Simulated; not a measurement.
# CrPbO4 (Crocoite): spin-orbit coupling beyond the local functionals

Wanted: gaps of CrPbO4 (Crocoite) with and without spin-orbit coupling, with cost.

Program: the unnamed code. Level of theory: density functionals with and without spin-orbit coupling, plane waves, PAW. Results are calculated unless marked as measured.

**What was measured.**

- Gap 2.3 eV: direct optical gap from absorption edge; optical absorption; bulk crystal (20 micrometre platelet cleaved from natural crystal, 0.06 % Fe) (“Tuning the band gap of PbCrO4 through high-pressure: Evidence of wide-to-narrow semiconductor transitions”, 2014, arxiv:1402.2139).

In doubt: the elements are of a kind flagged for part-filled d or f shells, though by formal charges that shell is empty here, so the flag may not apply.

### 1. Starting point

The structure is monoclinic, space group P2_1/c (No. 14). The conventional cell has a = 6.790 Å, b = 7.430 Å, c = 8.718 Å, α = 90.00°, β = 127.10°, γ = 90.00°. Nearest to Cr lie 4 O at 1.63 to 1.66 Å. Nearest to Pb lie 6 O at 2.46 to 2.73 Å. O has 1 Cr at 1.66 Å and 2 Pb at 2.46 to 2.54 Å nearest. Nearest to O lie 1 Cr at 1.64 Å and 1 Pb at 2.47 Å. O has 1 Cr at 1.64 Å and 1 Pb at 2.53 Å nearest. O has 1 Cr at 1.63 Å and 2 Pb at 2.56 to 2.73 Å nearest. Farther neighbours and most contacts between anions are not listed.

Geometry: measured cell, ions relaxed with LDA. The runs that relaxed it are not among those shown. Spin-orbit coupling is left out unless a step names it. The default PAW set here is soft_2. Its files were made with PBE.

### 2. HSE06, 2×2×2 mesh

This step: DFT, HSE06, plane waves, PAW.

File input.yaml:

```yaml
crystal:
  lattice:
    - [6.79, 0.0, 0.0]
    - [0.0, 7.43, 0.0]
    - [-5.2586571924, 0.0, 6.9533725059]
  atoms:
    - { symbol: Cr, position: [0.6827455781, 0.1648256637, 0.7987421291] }
    - { symbol: Cr, position: [0.3172544219, 0.6648256637, 0.7012578709] }
    - { symbol: Cr, position: [0.3172544219, 0.8351743363, 0.2012578709] }
    - { symbol: Cr, position: [0.6827455781, 0.3351743363, 0.2987421291] }
    - { symbol: Pb, position: [0.1871410961, 0.1341125341, 0.7842370291] }
    - { symbol: Pb, position: [0.8128589039, 0.6341125341, 0.7157629709] }
    - { symbol: Pb, position: [0.8128589039, 0.8658874659, 0.2157629709] }
    - { symbol: Pb, position: [0.1871410961, 0.3658874659, 0.2842370291] }
    - { symbol: O, position: [0.6494316439, 0.0945511798, 0.9623487129] }
    - { symbol: O, position: [0.3505683561, 0.5945511798, 0.5376512871] }
    - { symbol: O, position: [0.3505683561, 0.9054488202, 0.0376512871] }
    - { symbol: O, position: [0.6494316439, 0.4054488202, 0.4623487129] }
    - { symbol: O, position: [0.8549356126, 0.3467126587, 0.8754310506] }
    - { symbol: O, position: [0.1450643874, 0.8467126587, 0.6245689494] }
    - { symbol: O, position: [0.1450643874, 0.6532873413, 0.1245689494] }
    - { symbol: O, position: [0.8549356126, 0.1532873413, 0.3754310506] }
    - { symbol: O, position: [0.1828208078, 0.5129152685, 0.7454805302] }
    - { symbol: O, position: [0.8171791922, 1.0129152685, 0.7545194698] }
    - { symbol: O, position: [0.8171791922, 0.4870847315, 0.2545194698] }
    - { symbol: O, position: [0.1828208078, -0.0129152685, 0.2454805302] }
    - { symbol: O, position: [0.4038137271, 0.2105375638, 0.6106746281] }
    - { symbol: O, position: [0.5961862729, 0.7105375638, 0.8893253719] }
    - { symbol: O, position: [0.5961862729, 0.7894624362, 0.3893253719] }
    - { symbol: O, position: [0.4038137271, 0.2894624362, 0.1106746281] }
kpoints:
  mp_grid: { grid: [2, 2, 2] }
  band_path:
    path:
      - [0.0, 0.0, 0.0]
      - [0.0, 0.5, 0.0]
      - [0.0, 0.5, 0.5]
      - [0.0, 0.0, 0.5]
      - [-0.5, 0.0, 0.5]
      - [-0.5, 0.5, 0.5]
      - [-0.5, 0.5, 0.0]
      - [-0.5, 0.0, 0.0]
      - [-0.5, 0.0, 0.25]
    npoints: 1
hamiltonian:
  xc: hse06
scf:
  occupations: { method: fixed }
  n_extra_bands: 12
output:
  eigenvalues: true
```

The run is started by

```console
$ dft run input.yaml --threads 24 --pin off --max-ram 82944MiB --backend cuda --events-out ev --progress --plain --runs-dir out --devices 1 --max-vram 78GiB
```

Numbers of over 12 decimals in the logs are rounded to 6 here.

What it wrote:

```text
scf.n_extra_bands = 12 over 104 filled bands (N_el = 208.0): the run solves 116 bands
GPUs: using 1 of 1 available (devices: 1).
Engine: dft, aarch64-unknown-linux-gnu
Pseudopotentials: kind: paw
Pseudopotential: Cr, paw, valence charge 14, recommended cutoff 420 eV (normal), Cr.paw
Pseudopotential: Pb, paw, valence charge 14, recommended cutoff 420 eV (normal), Pb.paw
Pseudopotential: O, paw, valence charge 6, recommended cutoff 420 eV (normal), O.paw
Functional definition: HSE06
  parameter a = 0.25
  parameter omega = 0.11/bohr
  exchange = pbe_x - a*pbe_x_sr(omega) + a*exact_x_sr(omega)
  correlation = pbe_c
davidson cushion auto → on  (no smearing: the cushion is to keep the highest requested band from converging to the state above it; pin scf.eigensolver.cushion to override)
[...]
Crystal: 24 atoms, lattice volume = 350.796 Å³
Basis set: ecut = 420 eV, 6843 PW (Γ)
Bands: 116, of which v1, the nominal top of the filled ones, is band 104 counted from 1 (103 counted from 0)
Symmetry: 4 space group operations
Space group: P21/c (ITA 14), of the structure as read, at distance tolerance 7.1e-5 Å
k-points: 8
Non-local potential: Cr, projectors of the file, l = 0: 3, l = 1: 2, l = 2: 3, l = 3: 1
Non-local potential: Pb, projectors of the file, l = 0: 2, l = 1: 2, l = 2: 2, l = 3: 2
Non-local potential: O, projectors of the file, l = 0: 2, l = 1: 2, l = 2: 1
PAW form: soft (Blöchl's): semilocal exchange-correlation on the pseudo side does not see the compensation charge
PAW frozen core: Cr, regenerated for the run's functional, and the local potential with it (the file was generated under x = pbe(κ = 0.804, μ = 0.219515), c = pbe(β = 0.066725))
PAW frozen core: Pb, regenerated for the run's functional, and the local potential with it (the file was generated under x = pbe(κ = 0.804, μ = 0.219515), c = pbe(β = 0.066725))
PAW frozen core: O, regenerated for the run's functional, and the local potential with it (the file was generated under x = pbe(κ = 0.804, μ = 0.219515), c = pbe(β = 0.066725))
PAW one-centre angular grid: Cr, 590 points (default); XC on 64 Gauss nodes
PAW one-centre angular grid: Pb, 590 points (default); XC on 64 Gauss nodes
PAW one-centre angular grid: O, 110 points (default); XC on 96 Gauss nodes
Initial density: superposition of atomic densities (neutral atoms: chi_scale 0, normalization atom), corrected by the library's trained network
Initial wavefunctions: pseudopotential atomic-orbital guess
[...]
Functional: x = pbe(κ = 0.804, μ = 0.219515), c = pbe(β = 0.066725), warm-up for x = pbe(κ = 0.804, μ = 0.219515) + 0.25 (exact − pbe) at short range (hse, ω = 0.207870 Å⁻¹), c = pbe(β = 0.066725); HSE06 as pw.x's `hse` composes it (authors' and Libxc's form: `xc: wpbeh`)
SCF iter   1: F=—  HF=-70216.419940 eV  |F-HF|=—  |Δ(HF+E_count)|=         —  Δρ=3.65e-3  dr2=5.08e-2  ethr=1.77e-3  ⟨swp⟩=5.8  Hψ=4115  notcnv=0
preconditioner: auto → none  [insulator: Δε(μ)=1.832 eV  Ē_g=11.122 eV  n_scr=90 (ndim 8)  ℏωp=26.3 eV  f_vac=0.081]
SCF iter   2: F=—  HF=-70216.460144 eV  |F-HF|=—  |Δ(HF+E_count)|=   4.02e-2  Δρ=8.48e-3  dr2=3.01e-1  ethr=2.44e-5  ⟨swp⟩=5.0  Hψ=3223  notcnv=0
[...]
SCF iter   5: F=-70216.429192 eV  HF=-70216.428885 eV  |F-HF|=3.07e-4  |Δ(HF+E_count)|=   5.15e-4  Δρ=3.72e-4  dr2=1.86e-4  ethr=9.32e-8  ⟨swp⟩=3.9  Hψ=4561  notcnv=0
SCF 1 stopped early in 5 iterations: F = -70216.429192 eV  dr2 = 1.86e-4
  greatest PAW one-centre occupation: 1.000 electrons in one spin orbital (limit 2), on the Cr atom at site 3 (counted from 0), in its partial waves of l = 0
[...]
hybrid outer 1: dexx = +1.419e-1 eV, tail = 7.09e-4 eV
[...]
SCF 3 converged in 7 iterations: F = -70215.896038 eV  dr2 = 5.18e-8
hybrid outer 2: dexx = +2.958e-5 eV, tail = 4.59e-7 eV, Δε = 3.75e-3 eV (about 1.26e-4 eV left of the loop's levels)
[...]
E_smearing   = -0.000000  (= −TS)
  E_closure    = 0.000000  (closes the sum)
  Σ components = -70215.896038   (vs F -70215.896038, Δ=1.46e-11)
--- Band table (eV; the first three rows and the last of 8) ---
  k-point 0: bands = ["-72.4826", "-72.4826", "-72.4826", "-72.4826", "-42.2646", "-42.2645", "-42.2645", "-42.2642", "-42.1867", "-42.1866", "-42.1866", "-42.1863", "-42.1808", "-42.1803", "-42.1801", "-42.1801", "-14.4249", "-14.0145", "-13.9890", "-13.9652", "-13.7588", "-13.5890", "-13.5639", "-13.5541", "-13.5354", "-13.4671", "-13.4151", "-13.3998", "-13.3651", "-13.3283", "-13.3057", "-13.2950", "-11.1653", "- [...]
  k-point 1: bands = ["-72.4826", "-72.4826", "-72.4826", "-72.4826", "-42.2646", "-42.2646", "-42.2643", "-42.2643", "-42.1867", "-42.1867", "-42.1864", "-42.1864", "-42.1806", "-42.1806", "-42.1801", "-42.1801", "-14.2392", "-14.2392", "-13.9765", "-13.9765", "-13.6467", "-13.6467", "-13.5903", "-13.5903", "-13.4699", "-13.4699", "-13.4252", "-13.4252", "-13.3551", "-13.3551", "-13.2886", "-13.2886", "-11.1603", "- [...]
  k-point 2: bands = ["-72.4826", "-72.4826", "-72.4826", "-72.4826", "-42.2646", "-42.2646", "-42.2643", "-42.2643", "-42.1867", "-42.1867", "-42.1864", "-42.1864", "-42.1805", "-42.1805", "-42.1802", "-42.1802", "-14.2591", "-14.2591", "-13.9616", "-13.9616", "-13.6186", "-13.6186", "-13.5958", "-13.5958", "-13.4619", "-13.4619", "-13.4186", "-13.4186", "-13.3744", "-13.3744", "-13.3032", "-13.3032", "-11.1529", "- [...]
  k-point 7: bands = ["-72.4826", "-72.4826", "-72.4826", "-72.4826", "-42.2648", "-42.2648", "-42.2645", "-42.2645", "-42.1866", "-42.1866", "-42.1865", "-42.1865", "-42.1805", "-42.1805", "-42.1802", "-42.1802", "-14.1248", "-14.1248", "-14.0392", "-14.0392", "-13.6727", "-13.6727", "-13.5280", "-13.5280", "-13.4735", "-13.4735", "-13.4488", "-13.4488", "-13.3674", "-13.3674", "-13.3527", "-13.3527", "-11.1530", "- [...]
```

It took 16 s on 1 × NVIDIA GB200 (shared by 2 runs) with 24 threads of Arm Neoverse V2, shared host; peak memory 1.9 GiB.

In the SCF lines HF is the Harris–Foulkes energy and dr2 the Hartree energy of the density residual, in eV; the loop may stop once dr2 is under the threshold and the program's other checks hold. Hψ counts applications of the Hamiltonian.

Numbers from this step:

| Item | Value |
| --- | --- |
| gap | 2.767 eV |
| valence top at | k = (-0.500, 0.000, 0.250) |
| conduction bottom at | Y_2 |
| least direct gap | 2.853 eV |
| exact-exchange fraction | 0.25 |

The gap is indirect, with the least direct gap 0.09 eV higher.

### 3. HSE06+SOC, 2×2×2 mesh

Spin-orbit coupling can split or shift the edges; a non-collinear run measures by how much.

This step: DFT, HSE06 with spin-orbit coupling, plane waves, PAW.

input.yaml: that of step 2 with these lines changed.

```diff
@@ -48,3 +48,6 @@
   occupations: { method: fixed }
-  n_extra_bands: 12
+  n_extra_bands: 24
+magnetization:
+  noncollinear: true
+  spin_orbit: true
 output:
```

What it wrote:

```text
[...]
GPUs: using 1 of 1 available (devices: 1).
[...]
non-collinear run that drives no moment, with spin-orbit: no starting moment large enough to seed its density (crystal.atoms[].spin), no starting occupations that ask for one, no magnetisation constraint and no magnetic field, so the semilocal B_xc is pinned to zero
[...]
Crystal: 24 atoms, lattice volume = 350.796 Å³
Basis set: ecut = 420 eV, 6843 PW (Γ)
Bands: 232, of which v1, the nominal top of the filled ones, is band 208 counted from 1 (207 counted from 0)
Symmetry: 4 space group operations + 4 with time reversal
[...]
k-points: 8
Projection manifold: j_resolved (fully-relativistic pseudo-atomic orbitals)
[...]
SCF iter   1: F=—  HF=-70373.454913 eV  |F-HF|=—  |Δ(HF+E_count)|=         —  Δρ=7.66e-2  dr2=1.94e1  dr2_m=0.00e0 (ungated)  ethr=1.00e-1  |M|=0.00e0 ∫|m|=0.00e0 μB  |m|>n=0.0e0 m-floor=0.0e0 τ_xc=0.0e0  β_m=0.30  ⟨swp⟩=3.0  Hψ=7489  notcnv=0
[...]
SCF iter   2: F=—  HF=-70372.420891 eV  |F-HF|=—  |Δ(HF+E_count)|=    1.03e0  Δρ=7.57e-2  dr2=2.53e1  dr2_m=0.00e0 (ungated)  ethr=9.32e-3  |M|=0.00e0 ∫|m|=0.00e0 μB  |m|>n=0.0e0 m-floor=0.0e0 τ_xc=0.0e0  β_m=0.30  ⟨swp⟩=4.0  Hψ=4902  notcnv=0
[...]
SCF iter  10: F=-70370.313192 eV  HF=-70370.313271 eV  |F-HF|=7.83e-5  |Δ(HF+E_count)|=   8.52e-6  Δρ=1.55e-4  dr2=9.26e-5  dr2_m=0.00e0 (ungated)  ethr=2.06e-7  |M|=0.00e0 ∫|m|=0.00e0 μB  |m|>n=0.0e0 m-floor=0.0e0 τ_xc=0.0e0  ⟨swp⟩=3.9  Hψ=4958  notcnv=0
[...]
hybrid outer 1: dexx = +1.432e-1 eV, tail = 7.13e-4 eV
[...]
SCF 3 converged in 9 iterations: F = -70256.747783 eV  dr2 = 5.45e-8
[...]
```

Run time: 50 s. Hardware: 1 × NVIDIA GB200 (shared by 2 runs) with 24 threads; peak memory 4.4 GiB; 9.1 min of CPU time.

This step gave:

```yaml
gap: 2.684 eV
valence_top_at: k = (-0.500, 0.000, 0.250)
conduction_bottom_at: Y_2
least_direct_gap: 2.768 eV
exact_exchange_fraction: 0.25
```

The gap stands −0.08 eV against HSE06.

### 4. Together

Times are wall times on 1 × NVIDIA GB200 (shared by 2 runs) with 24 threads of Arm Neoverse V2, shared host, good to a factor of about two.

```csv
level,gap (eV),with coupling (eV),change (eV),time,with coupling
HSE06,2.77,2.68,−0.08,16 s,50 s
```

### 5. Summary of results

| Quantity | Value |
| --- | --- |
| HSE06 | 2.77 eV |
| HSE06+SOC | 2.68 eV |

Spin-orbit coupling changes the gap by −0.08 eV and the least direct gap by −0.08 eV. Against experiment, by HSE06+SOC: the direct gap of 2.77 eV lies +0.47 eV from the measured 2.3 eV (direct, 2014). An exciton line or allowed optical edge lies below the quasiparticle gap by the binding energy; a forbidden edge can push the onset above it. The lattice is static and excitons are left out. The runs have no spin polarisation. For a closed low-spin shell that is the natural state; where a d or f shell is open it is a constraint, and the gap is then not the crystal's own.

[Paths, hosts, dates, memory and timing lines, banners, echoed tables and standing remarks are left out of the program output.]

[Logs are printed without paths, hosts, clocks, repeated set-up lines and the standing remarks that a program may print on its own settings, such as how far it seeks lower states.]

[Runs of the session that timed out or met a known fault of the program may be left out.]

[Cells called generated may have been cut or substituted from an entry of the Crystallography Open Database or the Materials Project.]

[Hosts, paths, dates, database ids (printed as entryN), source tags and the programs' standing remarks are cut or masked in the printed files.]
